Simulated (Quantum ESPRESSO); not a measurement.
# AlN (F-43m): what a setting does to the phonons, part 3 of 4

Which settings are enough for the phonons of AlN (F-43m)?

Quantum ESPRESSO 7.5; DFT LDA, scalar-relativistic, plane waves, PseudoDojo norm-conserving pseudopotentials.

So far. Step 6 (Zone-centre analysis): The rule moves no optical mode by more than 0.1 cm⁻¹. Step 7 (The LO-TO splitting (1 0 0)): The field moves one mode, from 670 to 906 cm⁻¹; the others stay. The relaxed cell has a = 4.333 Å (conventional setting).

## Step 11: Linear response at Γ, k mesh 6×6×6

It starts from a fresh copy of the ground state of step 10.

Contents of ph.in:

```
phonons
&inputph
   prefix = 'x'
   outdir = './tmp'
   fildyn = 's.dyn'
   tr2_ph = 1.0d-18
   epsil = .true.
/
0.000000000000 0.000000000000 0.000000000000
```

Started as:

```console
$ OMP_NUM_THREADS=1 mpirun -n 4 ph.x -nk 4 -in ph.in > ph.out
```

What it wrote:

```text
[banners, grids, parts of the stress and lines that vanish by symmetry left out]
[banner, memory and clock lines left out]
Program PHONON v.7.5

[...]
Exchange-correlation= PW
                           (   1   4   0   0   0   0   0)
[...]
kinetic-energy cut-off    =      92.0000  Ry
     charge density cut-off    =     368.0000  Ry
     convergence threshold     =      1.0E-18
[...]
Exchange-correlation= PW
                           (   1   4   0   0   0   0   0)
[...]
q = (   0.0000000   0.0000000   0.0000000 )
     25 Sym.Ops. (with q -> -q+G )
     G cutoff =  624.9746  (  16361 G-vectors)     FFT grid: ( 36, 36, 36)
     number of k points=    16
[...]
Mode symmetry, T_d (-43m)  point group:
[...]
Dielectric constant
[...]
End of electric fields calculation
          Dielectric constant in cartesian axis
          (       4.581134030      -0.000000000      -0.000000000 )
[...]
Ey  (        0.00000        2.52324        0.00000 )
      Ez  (        0.00000        0.00000        2.52324 )
           atom    2  N     Mean Z*:       -2.55428
      Ex  (       -2.55428       -0.00000        0.00000 )
      Ey  (        0.00000       -2.55428       -0.00000 )
      Ez  (        0.00000       -0.00000       -2.55428 )
          Effective charges Sum: Mean:       -0.03104
[...]
Effective charges (d Force / dE) in cartesian axis with asr applied:
           atom    1  Al    Mean Z*:        2.53876
[...]
atom    2  N     Mean Z*:       -2.53876
[...]
q = (    0.000000000   0.000000000   0.000000000 )
[...]
freq (    1) =      -0.019822 [THz] =      -0.661187 [cm-1]
     freq (    2) =      -0.019822 [THz] =      -0.661187 [cm-1]
     freq (    3) =      -0.019822 [THz] =      -0.661187 [cm-1]
     freq (    4) =      20.072854 [THz] =     669.558330 [cm-1]
     freq (    5) =      20.072854 [THz] =     669.558330 [cm-1]
     freq (    6) =      20.072854 [THz] =     669.558330 [cm-1]
[...]
Mode symmetry, T_d (-43m)  point group:
     freq (   1-   3) =         -0.7  [cm-1]   --> T_2  G_15 P_4   I+R
     freq (   4-   6) =        669.6  [cm-1]   --> T_2  G_15 P_4   I+R
```

The job ended after 16 s (4 MPI ranks of Arm Neoverse V1, shared host).

## Step 12: Linear response at Γ, k mesh 8×8×8

It starts from a fresh copy of the ground state of step 4.

ph.in is that of step 11.

What it wrote:

```text
[banners, grids, parts of the stress and lines that vanish by symmetry left out]
[banner, memory and clock lines left out]
Program PHONON v.7.5

[...]
Exchange-correlation= PW
                           (   1   4   0   0   0   0   0)
[...]
kinetic-energy cut-off    =      92.0000  Ry
     charge density cut-off    =     368.0000  Ry
     convergence threshold     =      1.0E-18
[...]
Exchange-correlation= PW
                           (   1   4   0   0   0   0   0)
[...]
q = (   0.0000000   0.0000000   0.0000000 )
     25 Sym.Ops. (with q -> -q+G )
     G cutoff =  624.9746  (  16361 G-vectors)     FFT grid: ( 36, 36, 36)
     number of k points=    29
[...]
Mode symmetry, T_d (-43m)  point group:
[...]
Dielectric constant
[...]
End of electric fields calculation
          Dielectric constant in cartesian axis
          (       4.500016576       0.000000000      -0.000000000 )
[...]
Ey  (        0.00000        2.52837       -0.00000 )
      Ez  (       -0.00000       -0.00000        2.52837 )
           atom    2  N     Mean Z*:       -2.53148
      Ex  (       -2.53148       -0.00000       -0.00000 )
      Ey  (        0.00000       -2.53148        0.00000 )
      Ez  (        0.00000        0.00000       -2.53148 )
          Effective charges Sum: Mean:       -0.00311
[...]
Effective charges (d Force / dE) in cartesian axis with asr applied:
           atom    1  Al    Mean Z*:        2.52993
[...]
atom    2  N     Mean Z*:       -2.52993
[...]
q = (    0.000000000   0.000000000   0.000000000 )
[...]
freq (    1) =       0.028379 [THz] =       0.946628 [cm-1]
     freq (    2) =       0.028379 [THz] =       0.946628 [cm-1]
     freq (    3) =       0.028379 [THz] =       0.946628 [cm-1]
     freq (    4) =      20.070952 [THz] =     669.494906 [cm-1]
     freq (    5) =      20.070952 [THz] =     669.494906 [cm-1]
     freq (    6) =      20.070952 [THz] =     669.494906 [cm-1]
[...]
Mode symmetry, T_d (-43m)  point group:
     freq (   1-   3) =          0.9  [cm-1]   --> T_2  G_15 P_4   I+R
     freq (   4-   6) =        669.5  [cm-1]   --> T_2  G_15 P_4   I+R
```

The job ended after 31 s (4 MPI ranks).

The highest optical mode without the LO-TO term lies at 669.5 cm⁻¹, -0.1 from the run before.

## Step 13: Self-consistent run for the response, k mesh 10×10×10

Contents of scf.in:

```
&control
   calculation = 'scf'
   prefix = 'x'
   outdir = './tmp'
   pseudo_dir = './pseudo'
   tprnfor = .true.
   tstress = .true.
/
&system
   ibrav = 2
   celldm(1) = 8.18817556
   nat = 2
   ntyp = 2
   ecutwfc = 92.0
   occupations = 'fixed'
   nbnd = 6
/
&electrons
   conv_thr = 1.0d-12
   mixing_beta = 0.7
   electron_maxstep = 100
/
ATOMIC_SPECIES
 Al     26.9815  Al.upf
 N      14.0070  N.upf
ATOMIC_POSITIONS crystal
 Al     0.000000000   0.000000000   0.000000000
 N      0.750000000   0.750000000   0.750000000
K_POINTS automatic
 10 10 10 0 0 0
```

Started as:

```console
$ OMP_NUM_THREADS=1 mpirun -n 4 pw.x -nk 4 -in scf.in > scf.out
```

What it wrote:

```text
[banners, grids, parts of the stress and lines that vanish by symmetry left out]
[banner, memory and clock lines left out]
Program PWSCF v.7.5

[...]
kinetic-energy cutoff     =      92.0000  Ry
     charge density cutoff     =     368.0000  Ry
     scf convergence threshold =      1.0E-12
[...]
Exchange-correlation= SLA  PW   NOGX NOGC
                           (   1   4   0   0   0   0   0)
[...]
24 Sym. Ops. (no inversion) found
[...]
number of k points=    47
[...]
End of self-consistent calculation
[...]
highest occupied, lowest unoccupied level (ev):     6.8979   10.1686
!    total energy              =     -25.68421969 Ry
[...]
convergence has been achieved in  19 iterations
[...]
atom    1 type  1   force =     0.00000000   -0.00000000    0.00000000
     atom    2 type  2   force =     0.00000000   -0.00000000    0.00000000
     Total force =     0.000000     Total SCF correction =     0.000000
[...]
total   stress  (Ry/bohr**3)                   (kbar)     P=        0.17
[...]
XML data file, charge density, pseudopotentials, collected wavefunctions
```

Run time: 6.1 s. Hardware: 4 MPI ranks.

## Step 14: Linear response at Γ, k mesh 10×10×10

It starts from a fresh copy of the ground state of step 13.

ph.in is that of step 12.

Started as:

```console
$ OMP_NUM_THREADS=1 mpirun -n 4 ph.x -nk 4 -in ph.in > ph.out
```

What it wrote:

```text
[banners, grids, parts of the stress and lines that vanish by symmetry left out]
[banner, memory and clock lines left out]
Program PHONON v.7.5

[...]
Exchange-correlation= PW
                           (   1   4   0   0   0   0   0)
[...]
kinetic-energy cut-off    =      92.0000  Ry
     charge density cut-off    =     368.0000  Ry
     convergence threshold     =      1.0E-18
[...]
Exchange-correlation= PW
                           (   1   4   0   0   0   0   0)
[...]
q = (   0.0000000   0.0000000   0.0000000 )
     25 Sym.Ops. (with q -> -q+G )
     G cutoff =  624.9746  (  16361 G-vectors)     FFT grid: ( 36, 36, 36)
     number of k points=    47
[...]
Mode symmetry, T_d (-43m)  point group:
[...]
Dielectric constant
[...]
End of electric fields calculation
          Dielectric constant in cartesian axis
          (       4.488298110      -0.000000000      -0.000000000 )
[...]
Ey  (        0.00000        2.52889       -0.00000 )
      Ez  (       -0.00000       -0.00000        2.52889 )
           atom    2  N     Mean Z*:       -2.52898
      Ex  (       -2.52898        0.00000        0.00000 )
      Ey  (        0.00000       -2.52898       -0.00000 )
      Ez  (        0.00000       -0.00000       -2.52898 )
          Effective charges Sum: Mean:       -0.00010
[...]
Effective charges (d Force / dE) in cartesian axis with asr applied:
           atom    1  Al    Mean Z*:        2.52893
[...]
atom    2  N     Mean Z*:       -2.52893
[...]
q = (    0.000000000   0.000000000   0.000000000 )
[...]
freq (    1) =      -0.038237 [THz] =      -1.275465 [cm-1]
     freq (    2) =      -0.038237 [THz] =      -1.275465 [cm-1]
     freq (    3) =      -0.038237 [THz] =      -1.275465 [cm-1]
     freq (    4) =      20.070587 [THz] =     669.482721 [cm-1]
     freq (    5) =      20.070587 [THz] =     669.482721 [cm-1]
     freq (    6) =      20.070587 [THz] =     669.482721 [cm-1]
[...]
Mode symmetry, T_d (-43m)  point group:
     freq (   1-   3) =         -1.3  [cm-1]   --> T_2  G_15 P_4   I+R
     freq (   4-   6) =        669.5  [cm-1]   --> T_2  G_15 P_4   I+R
```

The job ended after 45 s (4 MPI ranks; 3 min of CPU time).

The highest optical mode without the LO-TO term lies at 669.5 cm⁻¹, -0.0 from the run before.

## Step 15: Self-consistent run for the response, k mesh 12×12×12

scf.in, as its differences from that of step 13:

```diff
@@ -29,2 +29,2 @@
 K_POINTS automatic
- 10 10 10 0 0 0
+ 12 12 12 0 0 0
```

Started as:

```console
$ OMP_NUM_THREADS=1 mpirun -n 4 pw.x -nk 4 -in scf.in > scf.out
```

What it wrote:

```text
[banners, grids, parts of the stress and lines that vanish by symmetry left out]
[banner, memory and clock lines left out]
Program PWSCF v.7.5

[...]
kinetic-energy cutoff     =      92.0000  Ry
     charge density cutoff     =     368.0000  Ry
     scf convergence threshold =      1.0E-12
[...]
Exchange-correlation= SLA  PW   NOGX NOGC
                           (   1   4   0   0   0   0   0)
[...]
24 Sym. Ops. (no inversion) found
[...]
number of k points=    72
[...]
End of self-consistent calculation
[...]
highest occupied, lowest unoccupied level (ev):     6.8978   10.1686
!    total energy              =     -25.68422036 Ry
[...]
convergence has been achieved in  16 iterations
[...]
atom    1 type  1   force =     0.00000000   -0.00000000    0.00000000
     atom    2 type  2   force =     0.00000000    0.00000000    0.00000000
     Total force =     0.000000     Total SCF correction =     0.000000
[...]
total   stress  (Ry/bohr**3)                   (kbar)     P=        0.17
[...]
XML data file, charge density, pseudopotentials, collected wavefunctions
```

Wall time 7.8 s (4 MPI ranks); 31 s of CPU time.

## Step 16: Linear response at Γ, k mesh 12×12×12

It starts from a fresh copy of the ground state of step 15.

ph.in is that of step 14.

Started as:

```console
$ OMP_NUM_THREADS=1 mpirun -n 4 ph.x -nk 4 -in ph.in > ph.out
```

What it wrote:

```text
[banners, grids, parts of the stress and lines that vanish by symmetry left out]
[banner, memory and clock lines left out]
Program PHONON v.7.5

[...]
Exchange-correlation= PW
                           (   1   4   0   0   0   0   0)
[...]
kinetic-energy cut-off    =      92.0000  Ry
     charge density cut-off    =     368.0000  Ry
     convergence threshold     =      1.0E-18
[...]
Exchange-correlation= PW
                           (   1   4   0   0   0   0   0)
[...]
q = (   0.0000000   0.0000000   0.0000000 )
     25 Sym.Ops. (with q -> -q+G )
     G cutoff =  624.9746  (  16361 G-vectors)     FFT grid: ( 36, 36, 36)
     number of k points=    72
[...]
Mode symmetry, T_d (-43m)  point group:
[...]
Dielectric constant
[...]
End of electric fields calculation
          Dielectric constant in cartesian axis
          (       4.486925322       0.000000000       0.000000000 )
[...]
Ey  (       -0.00000        2.52890       -0.00000 )
      Ez  (       -0.00000       -0.00000        2.52890 )
           atom    2  N     Mean Z*:       -2.52874
      Ex  (       -2.52874       -0.00000        0.00000 )
      Ey  (       -0.00000       -2.52874        0.00000 )
      Ez  (        0.00000        0.00000       -2.52874 )
          Effective charges Sum: Mean:        0.00016
[...]
Effective charges (d Force / dE) in cartesian axis with asr applied:
           atom    1  Al    Mean Z*:        2.52882
[...]
atom    2  N     Mean Z*:       -2.52882
[...]
q = (    0.000000000   0.000000000   0.000000000 )
[...]
freq (    1) =       0.049024 [THz] =       1.635276 [cm-1]
     freq (    2) =       0.049024 [THz] =       1.635276 [cm-1]
     freq (    3) =       0.049024 [THz] =       1.635276 [cm-1]
     freq (    4) =      20.070733 [THz] =     669.487591 [cm-1]
     freq (    5) =      20.070733 [THz] =     669.487591 [cm-1]
     freq (    6) =      20.070733 [THz] =     669.487591 [cm-1]
[...]
Mode symmetry, T_d (-43m)  point group:
     freq (   1-   3) =          1.6  [cm-1]   --> T_2  G_15 P_4   I+R
     freq (   4-   6) =        669.5  [cm-1]   --> T_2  G_15 P_4   I+R
```

Run time: 66 s. Hardware: 4 MPI ranks.

The highest optical mode without the LO-TO term lies at 669.5 cm⁻¹, +0.0 from the run before.

## Step 17: Self-consistent run for the response, k mesh 14×14×14

scf.in, as its differences from that of step 15:

```diff
@@ -29,2 +29,2 @@
 K_POINTS automatic
- 12 12 12 0 0 0
+ 14 14 14 0 0 0
```

Started as:

```console
$ OMP_NUM_THREADS=1 mpirun -n 4 pw.x -nk 4 -in scf.in > scf.out
```

What it wrote:

```text
[banners, grids, parts of the stress and lines that vanish by symmetry left out]
[banner, memory and clock lines left out]
Program PWSCF v.7.5

[...]
kinetic-energy cutoff     =      92.0000  Ry
     charge density cutoff     =     368.0000  Ry
     scf convergence threshold =      1.0E-12
[...]
Exchange-correlation= SLA  PW   NOGX NOGC
                           (   1   4   0   0   0   0   0)
[...]
24 Sym. Ops. (no inversion) found
[...]
number of k points=   104
[...]
End of self-consistent calculation
[...]
highest occupied, lowest unoccupied level (ev):     6.8978   10.1686
!    total energy              =     -25.68422039 Ry
[...]
convergence has been achieved in  14 iterations
[...]
atom    1 type  1   force =     0.00000000    0.00000000    0.00000000
     atom    2 type  2   force =     0.00000000    0.00000000    0.00000000
     Total force =     0.000000     Total SCF correction =     0.000000
[...]
total   stress  (Ry/bohr**3)                   (kbar)     P=        0.17
[...]
XML data file, charge density, pseudopotentials, collected wavefunctions
```

The job ended after 9.4 s (4 MPI ranks; 38 s of CPU time).

## Step 18: Linear response at Γ, k mesh 14×14×14

It starts from a fresh copy of the ground state of step 17.

ph.in is that of step 16.

Started as:

```console
$ OMP_NUM_THREADS=1 mpirun -n 4 ph.x -nk 4 -in ph.in > ph.out
```

What it wrote:

```text
[banners, grids, parts of the stress and lines that vanish by symmetry left out]
[banner, memory and clock lines left out]
Program PHONON v.7.5

[...]
Exchange-correlation= PW
                           (   1   4   0   0   0   0   0)
[...]
kinetic-energy cut-off    =      92.0000  Ry
     charge density cut-off    =     368.0000  Ry
     convergence threshold     =      1.0E-18
[...]
Exchange-correlation= PW
                           (   1   4   0   0   0   0   0)
[...]
q = (   0.0000000   0.0000000   0.0000000 )
     25 Sym.Ops. (with q -> -q+G )
     G cutoff =  624.9746  (  16361 G-vectors)     FFT grid: ( 36, 36, 36)
     number of k points=   104
[...]
Mode symmetry, T_d (-43m)  point group:
[...]
Dielectric constant
[...]
End of electric fields calculation
          Dielectric constant in cartesian axis
          (       4.486984138      -0.000000000       0.000000000 )
[...]
Ey  (       -0.00000        2.52888        0.00000 )
      Ez  (       -0.00000        0.00000        2.52888 )
           atom    2  N     Mean Z*:       -2.52874
      Ex  (       -2.52874       -0.00000       -0.00000 )
      Ey  (       -0.00000       -2.52874       -0.00000 )
      Ez  (       -0.00000       -0.00000       -2.52874 )
          Effective charges Sum: Mean:        0.00014
[...]
Effective charges (d Force / dE) in cartesian axis with asr applied:
           atom    1  Al    Mean Z*:        2.52881
[...]
atom    2  N     Mean Z*:       -2.52881
[...]
q = (    0.000000000   0.000000000   0.000000000 )
[...]
freq (    1) =      -0.054152 [THz] =      -1.806318 [cm-1]
     freq (    2) =      -0.054152 [THz] =      -1.806318 [cm-1]
     freq (    3) =      -0.054152 [THz] =      -1.806318 [cm-1]
     freq (    4) =      20.070470 [THz] =     669.478824 [cm-1]
     freq (    5) =      20.070470 [THz] =     669.478824 [cm-1]
     freq (    6) =      20.070470 [THz] =     669.478824 [cm-1]
[...]
Mode symmetry, T_d (-43m)  point group:
     freq (   1-   3) =         -1.8  [cm-1]   --> T_2  G_15 P_4   I+R
     freq (   4-   6) =        669.5  [cm-1]   --> T_2  G_15 P_4   I+R
```

Elapsed: 95 s, on 4 MPI ranks.

The highest optical mode without the LO-TO term lies at 669.5 cm⁻¹, -0.0 from the run before.

[end of part 3 of 4]

[Host names and launcher messages were left out of these logs when they were recorded.]

[Logs are printed without paths, hosts, clocks, repeated set-up lines and the standing remarks that a program may print on its own settings, such as how far it seeks lower states.]

[Hosts, paths, dates, database ids (printed as entryN), source tags and the programs' standing remarks are cut or masked in the printed files.]
